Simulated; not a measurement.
# Ag3SI: complex band structure, part 3 of 3

How good a tunnel barrier is Ag3SI, and along which direction does it leak most?

PBE DFT, plane waves, PAW files (the session's first sound run).

So far, gap on path (eV): step 2 (band edges, PBE) 0.310; step 5 (PBEsol) 0.207.

## (7) A repeat with changed settings: kpoints.mp_grid.shift = [0.5, 0.5, 0.5]

This step: PBE DFT, plane waves, PAW files; complex bands by layer matching along the plane's normal; changed: kpoints.mp_grid.shift = [0.5, 0.5, 0.5].

This run repeats an earlier one, its twin (the complex run, plane (101)), with one setting changed (kpoints.mp_grid.shift; files written aside). It is meant to test whether the SCF mesh is converged. Where the input is shown as a difference, that is against the step before, not the twin.

input.yaml

```yaml
crystal:
  lattice:
    - [4.9990403345, 0.0, 0.0]
    - [-0.0879307578, 4.9982669445, 0.0]
    - [0.0879307578, 0.0894912632, 4.997465734]
  atoms:
    - { symbol: Ag, position: [0.5, 0.078034, 0.078034] }
    - { symbol: Ag, position: [0.921966, 0.5, 0.921966] }
    - { symbol: Ag, position: [0.078034, 0.921966, 0.5] }
    - { symbol: S, position: [0.0, 0.0, 0.0] }
    - { symbol: I, position: [0.5, 0.5, 0.5] }
kpoints:
  mp_grid: { grid: [5, 5, 5], shift: [0.5, 0.5, 0.5] }
scf:
  occupations: { method: fixed }
hamiltonian:
  xc: pbe
output:
  eigenvalues: true
  transmission:
    leads: [[0, 0]]
    kpoints: [[0.0, 0.0], [-0.2135, -0.2135], [0.5, 0.0]]
    e_range: [-1.0, 1.31]
    de: 0.05
```

Started as:

```bash
dft run input.yaml --threads 2 --pin off --max-ram 4096MiB --backend cpu --events-out ev --progress --plain --runs-dir out
```

Numbers of over 12 decimals in the logs are rounded to 6 here.

The log of the run:

```text
[...]
Crystal: 5 atoms, lattice volume = 124.869 Å³
Basis set: ecut = 420 eV, 2463 PW (Γ)
Bands: 48, of which v1, the nominal top of the filled ones, is band 40 counted from 1 (39 counted from 0)
Symmetry: 6 space group operations
[...]
k-points: 19 of 125 (time reversal used)
[...]
SCF iter   1: F=—  HF=-31187.022610 eV  |F-HF|=—  |Δ(HF+E_count)|=         —  Δρ=1.43e-3  dr2=3.10e-3  ethr=1.77e-3  ⟨swp⟩=5.5  Hψ=2921  notcnv=0  defer=110
[...]
SCF iter   6: F=-31187.023302 eV  HF=-31187.023302 eV  |F-HF|=3.66e-8  |Δ(HF+E_count)|=   2.91e-7  Δρ=8.14e-6  dr2=9.73e-8  ethr=1.25e-10  ⟨swp⟩=9.8  Hψ=4061  notcnv=0
SCF 1 converged in 6 iterations: F = -31187.023302 eV  dr2 = 9.73e-8
[...]
transmission: 7 of 21 steps passed
transmission: 14 of 21 steps passed
transmission: 21 of 21 steps passed
SCF converged after 6 iterations
Free energy (F): -31187.023302 eV
[...]
Internal energy: -31187.023302 eV  (E = F + TS)
E sigma→0 (E₀):  -31187.023302 eV
Fermi energy:    9.134802 eV
[...]
--- Band table (eV; the first three rows and the last of 19) ---
  k-point 0: bands = [... 36 lower, 7.2153, 7.9082, 8.2772, 8.5857, 10.3349, 11.6203, 11.6972, 15.1445, ... 4 higher]
  k-point 1: bands = [... 36 lower, 7.5072, 7.8223, 8.2168, 8.5284, 11.4074, 11.8950, 12.7605, 13.9759, ... 4 higher]
  k-point 2: bands = [... 36 lower, 7.5330, 7.8797, 8.2783, 8.5658, 12.0917, 12.2347, 13.0171, 13.3843, ... 4 higher]
  k-point 18: bands = [... 36 lower, 6.7137, 7.9589, 7.9589, 8.2865, 13.5307, 13.5307, 14.3086, 14.3291, ... 4 higher]
--- Transmission ---
  basis      : 221 plane waves across, 7 finite elements along
  points     : 3, as listed
[...]
crystal 0  : Ag3S1I1, at the sites [0, 0], period 4.9975 Å: whole cells are its period
[...]
channels       : 3.333333e-1 a spin
[...]
slowest decay  : 0.2360 /Å at (0.5000, 0.0000)
```

It took 61 s on 2 threads of Intel Xeon 6975P-C (Granite Rapids), shared host; peak memory 0.75 GiB; 1.9 min of CPU time.

This step gave:

| Item | Value |
| --- | --- |
| free energy | -31187.0233 eV |
| Fermi energy | 9.135 eV |
| gap on the k-mesh | 1.118 eV |
| level to which the leads are filled | 0.5588 eV from the Fermi level |
| decay constant at the filling level, slowest listed point | 0.236 Å⁻¹ |

K parallel (0, 0); values up to 1.5 1/Å, a degenerate pair printed once or twice; energies at which all values exceed this have no row. The Im kz of the slowest decaying states by energy, zero at the highest filled level on the SCF mesh:

```
energy (eV)  decay 1 (Å⁻¹)  decay 2 (Å⁻¹)  decay 3 (Å⁻¹)  decay 4 (Å⁻¹)
     -1.000          0.377          0.531          0.734          0.947
     -0.900          0.218          0.386          0.540          0.741
     -0.750          0.301          0.368          0.553          0.752
     -0.650          0.345          0.350          0.561          0.759
     -0.550         0.0359          0.321          0.377          0.570
     -0.400          0.110          0.288          0.414          0.582
     -0.300          0.110          0.327          0.434          0.589
     -0.200          0.109          0.354          0.451          0.596
     -0.100          0.106          0.375          0.466          0.602
      0.000         0.0996          0.393          0.480          0.608
      0.050         0.0951          0.400          0.486          0.610
      0.150         0.0829          0.414          0.498          0.615
      0.250         0.0646          0.425          0.509          0.620
      0.400          0.408          0.473          0.524          0.625
      0.500          0.375          0.523          0.533          0.629
      0.600          0.356          0.542          0.557          0.631
      0.700          0.340          0.551          0.587          0.634
      0.850          0.319          0.566          0.627          0.636
      0.950          0.306          0.576          0.638          0.652
      1.050          0.293          0.589          0.638          0.677
      1.200          0.273          0.612          0.639          0.712
      1.300          0.259          0.630          0.639          0.731
```

K parallel (0, 0). Re kz of states that move upwards against energy, zero at the highest filled level on the SCF mesh:

```
energy (eV)  channel 1 (Å⁻¹)  channel 2 (Å⁻¹)  channel 3 (Å⁻¹)
     -1.000           -0.583           -0.461          -0.0345
     -0.900           -0.506           -0.321                -
     -0.800           -0.430           -0.143                -
     -0.650           -0.292          -0.0390                -
     -0.550                -                -                -
     -0.450                -                -                -
     -0.350                -                -                -
     -0.250                -                -                -
     -0.100                -                -                -
      0.000                -                -                -
      0.100                -                -                -
      0.200                -                -                -
      0.300                -                -                -
      0.400           0.0290                -                -
      0.550           0.0836                -                -
      0.650            0.108                -                -
      0.750            0.130                -                -
      0.850            0.150                -                -
      0.950            0.170                -                -
      1.100            0.197                -                -
      1.200            0.215                -                -
      1.300            0.233                -                -
```

K parallel (-0.2135, -0.2135); values up to 1.5 1/Å, a degenerate pair printed once or twice; energies at which all values exceed this have no row. Im kz of the slowest decaying states against energy, zero at the highest filled level on the SCF mesh:

```
energy (eV)  decay 1 (Å⁻¹)  decay 2 (Å⁻¹)  decay 3 (Å⁻¹)  decay 4 (Å⁻¹)
     -1.000          0.103          0.202          0.367          0.616
     -0.900          0.082          0.214          0.371          0.590
     -0.750          0.139          0.219          0.374          0.553
     -0.650          0.165          0.208          0.373          0.529
     -0.550          0.175          0.180          0.369          0.506
     -0.400         0.0696          0.238          0.357          0.475
     -0.300          0.198          0.279          0.342          0.455
     -0.200          0.257          0.311          0.330          0.435
     -0.100          0.253          0.339          0.358          0.415
      0.000          0.250          0.363          0.380          0.395
      0.050          0.260          0.374          0.388          0.388
      0.150          0.151          0.287          0.375          0.389
      0.250          0.208          0.311          0.365          0.402
      0.400          0.259          0.342          0.351          0.418
      0.500          0.283          0.341          0.358          0.427
      0.600          0.304          0.331          0.372          0.430
      0.700          0.318          0.323          0.384          0.431
      0.850          0.294          0.353          0.399          0.429
      0.950          0.275          0.370          0.408          0.427
      1.050          0.258          0.380          0.417          0.421
      1.200          0.233          0.380          0.411          0.428
      1.300          0.216          0.369          0.406          0.431
```

K parallel (-0.2135, -0.2135). The Re kz of states that move upwards, channel 1 by energy, zero at the highest filled level on the SCF mesh:

```
energy (eV)  Re kz of states that move upwards, channel 1 (Å⁻¹)
     -1.000                                               0.162
     -0.900                                               0.213
     -0.850                                               0.236
     -0.750                                               0.283
     -0.700                                               0.308
     -0.600                                               0.365
     -0.500                                               0.440
     -0.450                                               0.496
     -0.350                                             -0.0798
     -0.300                                             -0.0423
     -0.200                                              0.0183
     -0.150                                              0.0467
     -0.050                                               0.109
      0.000                                               0.149
      0.050                                               0.211
      0.100                                                   -
      0.200                                                   -
      0.250                                                   -
      0.350                                                   -
      0.450                                                   -
      0.500                                                   -
      0.600                                                   -
      0.650                                                   -
      0.750                                                   -
      0.800                                                   -
      0.900                                                   -
      1.000                                                   -
      1.050                                                   -
      1.150                                                   -
      1.200                                                   -
      1.300                                                   -
```

K parallel (0.5, 0); values up to 1.5 1/Å, a degenerate pair printed once or twice; energies at which all values exceed this have no row. Im kz of the slowest decaying states against energy, zero at the highest filled level on the SCF mesh:

```
energy (eV)  decay 1 (Å⁻¹)  decay 2 (Å⁻¹)  decay 3 (Å⁻¹)  decay 4 (Å⁻¹)
     -1.000          0.189          0.586          0.659          0.807
     -0.900          0.251          0.557          0.624          0.836
     -0.750          0.256          0.324          0.522          0.576
     -0.650          0.323          0.378          0.505          0.540
     -0.550          0.370          0.464          0.492          0.901
     -0.400          0.440          0.457          0.477          0.917
     -0.300          0.453          0.470          0.476          0.924
     -0.200         0.0972          0.452          0.464          0.500
     -0.100         0.0937          0.165          0.457          0.459
      0.000          0.152          0.217          0.454          0.467
      0.050          0.168          0.235          0.451          0.474
      0.150          0.192          0.260          0.446          0.490
      0.250          0.208          0.274          0.442          0.509
      0.400          0.226          0.285          0.434          0.542
      0.500          0.233          0.286          0.428          0.569
      0.600          0.238          0.285          0.422          0.573
      0.700          0.240          0.281          0.416          0.575
      0.850          0.238          0.274          0.405          0.576
      0.950          0.232          0.268          0.397          0.567
      1.050          0.221          0.262          0.388          0.528
      1.200          0.195          0.254          0.373          0.491
      1.300          0.171          0.247          0.362          0.474
```

The filling level or the zero moved, so the decay constant is read at +0.55 eV here and at +0.15 eV in the twin, and the two can't be compared directly.

## (8) Outcome

| Quantity | Value |
| --- | --- |
| band gap | 0.310 eV |
| least decay constant at mid-gap, normal to (101) | 0.0724 Å⁻¹ |
| least decay constant on a mesh, normal to (101) | 0.0724 Å⁻¹ |
| least decay constant, PBEsol | 0.0582 Å⁻¹ |

**Reading.** With PBE, the slowest decay at the wavevectors tried is κ = 0.0724 Å⁻¹, normal to (101). Through such a film the transmission near mid-gap falls as exp(−2κd), a factor of ten every 16 Å. A free electron under a barrier of half the gap would need a mass of 0.13 mₑ to decay at this rate. With PBEsol the gap goes from 0.310 to 0.207 eV and the decay constant, over the first 2 listed wavevectors, from 0.0724 to 0.0582 Å⁻¹. A semilocal functional narrows gaps, while spin-orbit coupling, left out here, narrows them in compounds of heavy elements, so the error in κ can go either way.

[Logs are printed without paths, hosts, clocks, repeated set-up lines and the standing remarks that a program may print on its own settings, such as how far it seeks lower states.]

[Hosts, paths, dates, database ids (printed as entryN), source tags and the programs' standing remarks are cut or masked in the printed files.]
